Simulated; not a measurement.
# H_S (+1) in a 64-atom cell of CaS (Fm-3m)

One charge state (+1) of a hydrogen on a lattice site in CaS (Fm-3m), run in a cell of 64 host atoms with 1 S taken out and 1 H put in.

Method: plane-wave PAW DFT, PBE; relaxation and single points of a defect supercell at fixed charge in a uniform background.

## Step 1: Set-up

The cell holds 64 atoms: 32 Ca, 31 S and 1 H. Its edges and angles: a = 11.424 Å, b = 11.424 Å, c = 11.424 Å, α = 90.0°, β = 90.0°, γ = 90.0°. It derives from CaS (space group Fm-3m). Nearest the centre at fractional (0.250, 0.500, 0.500): H31 at 0.00 Å, Ca12 at 2.86 Å, Ca19 at 2.86 Å, Ca25 at 2.86 Å, Ca57 at 2.86 Å, Ca28 at 2.86 Å, Ca27 at 2.86 Å, S14 at 4.04 Å. The cell carries charge +1.

As a file:

```xyz
64
Lattice="11.4237 0.0000 0.0000 0.0000 11.4237 0.0000 0.0000 0.0000 11.4237" Properties=species:S:1:pos:R:3 pbc="T T T"
Ca    0.0000    0.0000    0.0000
Ca    0.0000    2.8559    2.8559
Ca    2.8559    0.0000    2.8559
Ca    2.8559    2.8559    0.0000
S     0.0000    0.0000    2.8559
S     0.0000    2.8559    0.0000
S     2.8559    0.0000    0.0000
S     2.8559    2.8559    2.8559
Ca    0.0000    0.0000    5.7118
Ca    0.0000    2.8559    8.5678
Ca    2.8559    0.0000    8.5678
Ca    2.8559    2.8559    5.7118
S     0.0000    0.0000    8.5678
S     0.0000    2.8559    5.7118
S     2.8559    0.0000    5.7118
S     2.8559    2.8559    8.5678
Ca    0.0000    5.7118    0.0000
Ca    0.0000    8.5678    2.8559
Ca    2.8559    5.7118    2.8559
Ca    2.8559    8.5678    0.0000
S     0.0000    5.7118    2.8559
S     0.0000    8.5678    0.0000
S     2.8559    5.7118    0.0000
S     2.8559    8.5678    2.8559
Ca    0.0000    5.7118    5.7118
Ca    0.0000    8.5678    8.5678
Ca    2.8559    5.7118    8.5678
Ca    2.8559    8.5678    5.7118
S     0.0000    5.7118    8.5678
S     0.0000    8.5678    5.7118
H     2.8559    5.7118    5.7118
S     2.8559    8.5678    8.5678
Ca    5.7118    0.0000    0.0000
Ca    5.7118    2.8559    2.8559
Ca    8.5678    0.0000    2.8559
Ca    8.5678    2.8559    0.0000
S     5.7118    0.0000    2.8559
S     5.7118    2.8559    0.0000
S     8.5678    0.0000    0.0000
S     8.5678    2.8559    2.8559
Ca    5.7118    0.0000    5.7118
Ca    5.7118    2.8559    8.5678
Ca    8.5678    0.0000    8.5678
Ca    8.5678    2.8559    5.7118
S     5.7118    0.0000    8.5678
S     5.7118    2.8559    5.7118
S     8.5678    0.0000    5.7118
S     8.5678    2.8559    8.5678
Ca    5.7118    5.7118    0.0000
Ca    5.7118    8.5678    2.8559
Ca    8.5678    5.7118    2.8559
Ca    8.5678    8.5678    0.0000
S     5.7118    5.7118    2.8559
S     5.7118    8.5678    0.0000
S     8.5678    5.7118    0.0000
S     8.5678    8.5678    2.8559
Ca    5.7118    5.7118    5.7118
Ca    5.7118    8.5678    8.5678
Ca    8.5678    5.7118    8.5678
Ca    8.5678    8.5678    5.7118
S     5.7118    5.7118    8.5678
S     5.7118    8.5678    5.7118
S     8.5678    5.7118    5.7118
S     8.5678    8.5678    8.5678
```

Known beforehand: the electronic dielectric constant, 4.99, and the static one, 12.18, computed on the host (DFPT, PBE).

The cell's shortest repeat is 11.4 Å.

## Step 2: Relaxation, PBE

Random displacements of about 0.05 Å break the site symmetry at the start, so that the relaxation can reach a distorted minimum if there is one. Forces are taken at the zone centre alone. The cell holds 1 electron fewer than the neutral one, with a uniform background that keeps it neutral on the whole.

The input, qp1.relax_smeared/input.yaml:

```yaml
crystal:
  lattice:
    - [5.7118387, 0.0, 0.0]
    - [0.0, 5.7118387, 0.0]
    - [0.0, 0.0, 5.7118387]
  atoms:
    - { symbol: Ca, position: [0.0, 0.0, 0.0] }
    - { symbol: Ca, position: [0.0, 0.5, 0.5] }
    - { symbol: Ca, position: [0.5, 0.0, 0.5] }
    - { symbol: Ca, position: [0.5, 0.5, 0.0] }
    - { symbol: S, position: [0.0, 0.0, 0.5] }
    - { symbol: S, position: [0.0, 0.5, 0.0] }
    - { symbol: S, position: [0.5, 0.0, 0.0] }
    - { symbol: S, position: [0.5, 0.5, 0.5] }
  supercell: [2, 2, 2]
  defects: [{ substitution: { at: 30, symbol: H } }]
total_charge: 1
basis:
  ecutwfc: 420
  xc_grid: 2
hamiltonian:
  xc: pbe
kpoints:
  mp_grid: { grid: [1, 1, 1] }
scf:
  occupations: { method: fermi_dirac, width: 0.01 }
  max_iter: 60
output:
  forces: true
  charged_corrections: { epsilon: 4.99, static_epsilon: 12.18 }
relax:
  f_tol: 0.01
  max_steps: 80
  random_displacement: { amplitude: 0.05, seed: 7 }
checkpoint:
  write: "../qp1.relax_smeared.run"
  compress: false
  write_wavefunctions: true
  write_every: 100000
```

On the command line:

```sh
$ dft run input.yaml --threads 4 --pin off --max-ram 7536MiB --backend cpu --events-out ev --progress --plain --runs-dir out
```

Numbers of over 12 decimals in the logs are rounded to 6 here.

Output:

```text
[... repeated set-up lines and file paths are left out, and long positions are rounded to six places ...]
Engine: dft, aarch64-unknown-linux-gnu
Pseudopotentials: kind: paw
Pseudopotential: Ca, paw, valence charge 10, recommended cutoff 420 eV (normal), Ca.paw
Pseudopotential: S, paw, valence charge 6, recommended cutoff 420 eV (normal), S.paw
Pseudopotential: H, paw, valence charge 1, recommended cutoff 420 eV (normal), H.paw
Functional definition: PBE
  parameter kappa = 0.804
  parameter beta = 0.066725
  exchange = pbe_x(kappa = kappa, mu = beta*pi^2/3)
  correlation = pbe_c(beta = beta)
Crystal: 64 atoms, lattice volume = 1490.795 Å³
Basis set: ecut = 420 eV, 29039 PW (Γ), exchange–correlation on 160×160×160 points (8 copies of the dense FFT grid, shifted against one another)
Bands: 317, of which v1, the nominal top of the filled ones, is band 253 counted from 1 (252 counted from 0)
Symmetry: 1 space group operations
k-points: 1
Non-local potential: Ca, projectors of the file, l = 0: 3, l = 1: 2, l = 2: 2
Non-local potential: S, projectors of the file, l = 0: 2, l = 1: 2, l = 2: 2
Non-local potential: H, projectors of the file, l = 0: 2, l = 1: 1
PAW form: soft (Blöchl's): semilocal exchange-correlation on the pseudo side does not see the compensation charge
PAW one-centre angular grid: Ca, 110 points (default); XC on 64 Gauss nodes
PAW one-centre angular grid: S, 110 points (default); XC on 64 Gauss nodes
PAW one-centre angular grid: H, 110 points (default); XC on 64 Gauss nodes
Initial density: superposition of atomic densities (neutral atoms scaled as one to the charged cell's electrons: chi_scale 0, normalization atom), corrected by the library's trained network
Initial wavefunctions: pseudopotential atomic-orbital guess
Functional: x = pbe(κ = 0.804, μ = 0.219515), c = pbe(β = 0.066725)
SCF iter   1: F=—  HF=-86259.868071 eV  |F-HF|=—  |Δ(HF+E_count)|=         —  Δρ=2.52e-3  dr2=1.97e-1  ethr=1.77e-3  ⟨swp⟩=7.0  Hψ=1321  notcnv=0  defer=51
preconditioner: auto → Resta (q_TF=auto, 2.279 Å⁻¹)  ε∞=4.3  [insulator: Δε(μ)=2.384 eV  Ē_g=8.416 eV  σ=0.010 eV  W_gap=1.00  n_scr=304 (ndim 8)  ℏωp=15.2 eV  f_vac=0.000  D(μ)=0.00/eV (n_scr^D=0)  ε∞_Penn≈4.3]
SCF iter   2: F=—  HF=-86259.830562 eV  |F-HF|=—  |Δ(HF+E_count)|=   3.75e-2  Δρ=1.04e-3  dr2=4.00e-2  ethr=3.89e-5  ⟨swp⟩=5.0  Hψ=628  notcnv=0  defer=55
SCF iter   3: F=—  HF=-86259.819191 eV  |F-HF|=—  |Δ(HF+E_count)|=   1.14e-2  Δρ=3.01e-4  dr2=3.54e-3  ethr=7.90e-6  ⟨swp⟩=4.0  Hψ=535  notcnv=0  defer=55
SCF iter   4: F=—  HF=-86259.818796 eV  |F-HF|=—  |Δ(HF+E_count)|=   3.94e-4  Δρ=1.00e-4  dr2=2.67e-4  ethr=7.00e-7  ⟨swp⟩=3.0  Hψ=494  notcnv=0  defer=55
SCF iter   5: F=—  HF=-86259.821804 eV  |F-HF|=—  |Δ(HF+E_count)|=   3.01e-3  Δρ=2.82e-5  dr2=1.56e-5  ethr=5.27e-8  ⟨swp⟩=2.0  Hψ=538  notcnv=0  defer=55
SCF iter   6: F=-86259.821817 eV  HF=-86259.821817 eV  |F-HF|=3.06e-7  |Δ(HF+E_count)|=   1.25e-5  Δρ=6.57e-6  dr2=6.83e-7  ethr=4.94e-10  ⟨swp⟩=4.0  Hψ=1048  notcnv=0
SCF 1 converged in 6 iterations: F = -86259.821817 eV  dr2 = 6.83e-7
  greatest PAW one-centre occupation: 0.995 electrons in one spin orbital (limit 2), on the Ca atom at site 18 (counted from 0), in its partial waves of l = 0
relax step   1: F+E_penalty+E_count = -86259.82181701 eV  Δ(F+E_penalty+E_count) = +0.000e0 eV  max|allowed force component| = 5.691e-1 eV/Å  Δτ_max = 0.0000 Å  (6 SCF iters, dr2 threshold 2.50e-6 eV, accepted)
[... the SCF cycles and remarks between the steps are left out from here to the last step ...]
relax step   2: F+E_penalty+E_count = -86259.85465124 eV  Δ(F+E_penalty+E_count) = -3.283e-2 eV  max|allowed force component| = 7.052e-1 eV/Å  Δτ_max = 0.1948 Å  (6 SCF iters, dr2 threshold 2.02e-5 eV, accepted)
relax step   3: F+E_penalty+E_count = -86260.40579101 eV  Δ(F+E_penalty+E_count) = -5.511e-1 eV  max|allowed force component| = 8.439e-2 eV/Å  Δτ_max = 0.1339 Å  (5 SCF iters, dr2 threshold 3.11e-5 eV, accepted)
relax step   4: F+E_penalty+E_count = -86260.41845060 eV  Δ(F+E_penalty+E_count) = -1.266e-2 eV  max|allowed force component| = 1.913e-2 eV/Å  Δτ_max = 0.0642 Å  (6 SCF iters, dr2 threshold 4.45e-7 eV, accepted)
relax step   5: F+E_penalty+E_count = -86260.42052790 eV  Δ(F+E_penalty+E_count) = -2.077e-3 eV  max|allowed force component| = 5.123e-3 eV/Å  Δτ_max = 0.0831 Å  (6 SCF iters, accepted)
SCF iter   1: F=—  HF=-86260.416957 eV  |F-HF|=—  |Δ(HF+E_count)|=         —  Δρ=3.71e-4  dr2=3.73e-3  ethr=7.11e-6  ⟨swp⟩=6.0  Hψ=763  notcnv=0  defer=55
SCF iter   2: F=—  HF=-86260.416128 eV  |F-HF|=—  |Δ(HF+E_count)|=   8.29e-4  Δρ=1.96e-4  dr2=1.10e-3  ethr=7.36e-7  ⟨swp⟩=2.0  Hψ=566  notcnv=0  defer=55
SCF iter   3: F=—  HF=-86260.415795 eV  |F-HF|=—  |Δ(HF+E_count)|=   3.33e-4  Δρ=2.75e-5  dr2=2.98e-5  ethr=2.18e-7  ⟨swp⟩=2.0  Hψ=463  notcnv=0  defer=55
SCF iter   4: F=—  HF=-86260.420733 eV  |F-HF|=—  |Δ(HF+E_count)|=   4.94e-3  Δρ=1.23e-5  dr2=1.82e-6  ethr=5.88e-9  ⟨swp⟩=2.0  Hψ=515  notcnv=0  defer=55
SCF iter   5: F=—  HF=-86260.420735 eV  |F-HF|=—  |Δ(HF+E_count)|=   2.04e-6  Δρ=2.72e-6  dr2=1.09e-7  ethr=3.60e-10  ⟨swp⟩=2.0  Hψ=483  notcnv=0  defer=55
SCF iter   6: F=-86260.420735 eV  HF=-86260.420735 eV  |F-HF|=1.98e-8  |Δ(HF+E_count)|=   5.43e-8  Δρ=9.33e-7  dr2=7.09e-9  ethr=1.98e-11  ⟨swp⟩=4.0  Hψ=883  notcnv=0
SCF 6 converged in 6 iterations: F = -86260.420735 eV  dr2 = 7.09e-9
relax step   6: F+E_penalty+E_count = -86260.42073484 eV  Δ(F+E_penalty+E_count) = -2.069e-4 eV  max|allowed force component| = 2.017e-3 eV/Å  Δτ_max = 0.0349 Å  (6 SCF iters, accepted)
NSCF: frozen V_eff on 1 k-points
the band table was solved once a step of the walk had ended and its energy, with any forces and stress, was formed, with the checks that follow a solve (1470 applications of the Hamiltonian). They found nothing against the state; [...]
SCF converged after 6 iterations
Free energy (F): -86260.420735 eV
Harris-Foulkes:  -86260.420735 eV  (|F-HF|=1.98e-8)
Internal energy: -86260.420735 eV  (E = F + TS)
E sigma→0 (E₀):  -86260.420735 eV
Fermi energy:    6.966580 eV
--- Per-component energies (eV) ---
  E_band       = -4424.185944
  E_kinetic    = 12254.673519
  E_local      = -26745.300256  (includes V_loc(G=0)·N_el)
  E_nonlocal   = 2902.459819
  E_hartree    = 8817.191554
  E_xc         = -7451.918784
  E_vxc        = -8253.645735  (∫ρ·V_xc dr)
  E_paw        = -46076.286046  (= ΣΔE_a)
  E_vpaw       = -2216.756980  (= ΣTr[D̂ρ^β])
  E_aug_tail   = -0.001188  (compensation charges beyond the density's cutoff)
  E_ewald      = -29961.239353
  E_smearing   = -0.000000  (= −TS)
  E_closure    = -0.000000  (closes the sum)
  E_deformation_potential = 14.136041  (in the stress; not in F)
  Σ components = -86260.420735   (vs F -86260.420735, Δ=0.00e0)
--- Forces (eV/Å), atoms counted from 1 ---
  atom   1  Ca    -0.00020338    -0.00002888    -0.00012223
  atom   2  Ca    -0.00010748     0.00022213     0.00000471
  [... 9 atoms left out ...]
  atom  12  Ca     0.00000209    -0.00201684     0.00001087
  [... 1 atom left out ...]
  atom  14  S     -0.00001505     0.00007953     0.00043113
  [... 4 atoms left out ...]
  atom  19  Ca    -0.00073538     0.00102544    -0.00072823
  [... 4 atoms left out ...]
  atom  24  S      0.00046076     0.00002481     0.00004770
  atom  25  Ca    -0.00067382     0.00073497    -0.00112067
  [... 1 atom left out ...]
  atom  27  Ca     0.00004221    -0.00012259     0.00182321
  atom  28  Ca    -0.00098837     0.00079210    -0.00113433
  [... 1 atom left out ...]
  atom  30  S      0.00001333     0.00020563     0.00057930
  atom  31  H      0.00036683    -0.00043126     0.00054992
  [... 25 atoms left out ...]
  atom  57  Ca     0.00180858    -0.00007914    -0.00022992
  [... 7 atoms left out ...]
  max |Σ_I F_I| component: 4.07e-5 eV/Å
--- Charged-cell corrections in eV (Makov–Payne, q = +1.000 e, ε = 12.180) ---
  F (periodic)     = -86260.420735  (uncorrected; the corrections below are reported, never added to it)
  E_corr1          = +0.146816  (monopole, q²α_M/2εL)
  F Makov-Payne    = -86260.273919  (F + E_corr1; no measured alignment; for a localised charge, not one spread in a band: unchecked)
  no potential alignment in this run, which stands beside a crystal: run the host's input off dft write-host-input, and read the two finished runs by dft place-levels (neither reads a slab, a wire or a sheet, whose cell leaves a vacuum)
--- Band table (eV) ---
  k-point 0: bands = ["-33.6629", "-33.6604", "-33.6604", "-33.6603", [... 309 left out ...] "11.2048", "11.2048", "11.2048", "11.2227"]
--- Relaxed structure (6 steps of the walk, 6 accepted, 0 SCFs on fresh bases) ---
  F+E_penalty+E_count = -86260.42073484 eV   max|allowed force component| = 2.017e-3 eV/Å
  atoms:
    - { symbol: Ca, position: [-0.000198, -0.000474, -6.624409788200087e-5] }
    - { symbol: Ca, position: [5.591201759936067e-5, 0.249211, 0.249614] }
    [... 9 atoms left out ...]
    - { symbol: Ca, position: [0.250362, 0.243643, 0.499920] }
    [... 1 atom left out ...]
    - { symbol: S, position: [0.003097, 0.252252, 0.499920] }
    [... 4 atoms left out ...]
    - { symbol: Ca, position: [0.250385, 0.499509, 0.244041] }
    [... 4 atoms left out ...]
    - { symbol: S, position: [0.250366, 0.746791, 0.252664] }
    - { symbol: Ca, position: [-0.005526, 0.499513, 0.499949] }
    [... 1 atom left out ...]
    - { symbol: Ca, position: [0.250362, 0.499537, 0.755823] }
    - { symbol: Ca, position: [0.250388, 0.755418, 0.499949] }
    [... 1 atom left out ...]
    - { symbol: S, position: [0.003106, 0.746788, 0.499923] }
    - { symbol: H, position: [0.250324, 0.499579, 0.499851] }
    [... 25 atoms left out ...]
    - { symbol: Ca, position: [0.506260, 0.499537, 0.499923] }
    [... 7 atoms left out ...]
```

Run time: 96 s. Hardware: 4 threads of Arm Neoverse N1, shared host; peak memory 1.6 GiB; 6.1 min of CPU time.

Step by step:

| step | energy less that of the first step (eV) | largest force component (eV/Å) |
| --- | --- | --- |
| 1 | 0.0000 | 0.5691 |
| 2 | -0.0328 | 0.7052 |
| 3 | -0.5840 | 0.0844 |
| 4 | -0.5966 | 0.0191 |
| 5 | -0.5987 | 0.0051 |
| 6 | -0.5989 | 0.0020 |

The atoms that moved most (Å, from the sites as typed, ahead of the random displacement, the mean shift of all atoms taken out):

| atom | dx | dy | dz | length |
| --- | --- | --- | --- | --- |
| Ca27 | 0.000 | 0.000 | 0.067 | 0.067 |
| Ca25 | -0.067 | 0.000 | 0.000 | 0.067 |
| Ca57 | 0.067 | 0.000 | 0.000 | 0.067 |
| Ca28 | 0.000 | 0.067 | 0.000 | 0.067 |
| Ca19 | 0.000 | 0.000 | -0.067 | 0.067 |
| Ca12 | 0.000 | -0.067 | 0.000 | 0.067 |
| S61 | -0.031 | 0.000 | -0.031 | 0.044 |
| S46 | -0.031 | 0.031 | 0.000 | 0.044 |

The largest force component ends at 0.0020 eV/Å, within the tolerance of 0.01 eV/Å. The energy fell by 0.60 eV, counted from the randomly displaced start.

Neighbours of H31 at the end:

| atom | distance (Å) |
| --- | --- |
| Ca19 | 2.922 |
| Ca28 | 2.923 |
| Ca25 | 2.923 |
| Ca12 | 2.924 |
| Ca57 | 2.924 |
| Ca27 | 2.924 |
| S24 | 3.994 |
| S21 | 3.994 |
| S30 | 3.994 |
| S53 | 3.995 |
| S8 | 3.995 |
| S62 | 3.995 |
| S14 | 3.995 |
| S32 | 3.995 |
| S29 | 3.995 |
| S46 | 3.995 |

[end of part 1 of 2]

[Logs are printed without paths, hosts, clocks, repeated set-up lines and the standing remarks that a program may print on its own settings, such as how far it seeks lower states.]

[Hosts, paths, dates, database ids (printed as entryN), source tags and the programs' standing remarks are cut or masked in the printed files.]

[A defect's name tells the site on which it was built; relaxed atoms can leave that site.]

[For some hosts the program warned that the k-mesh of the response run may be too coarse for force constants and the static dielectric constant; such warnings are not shown here.]
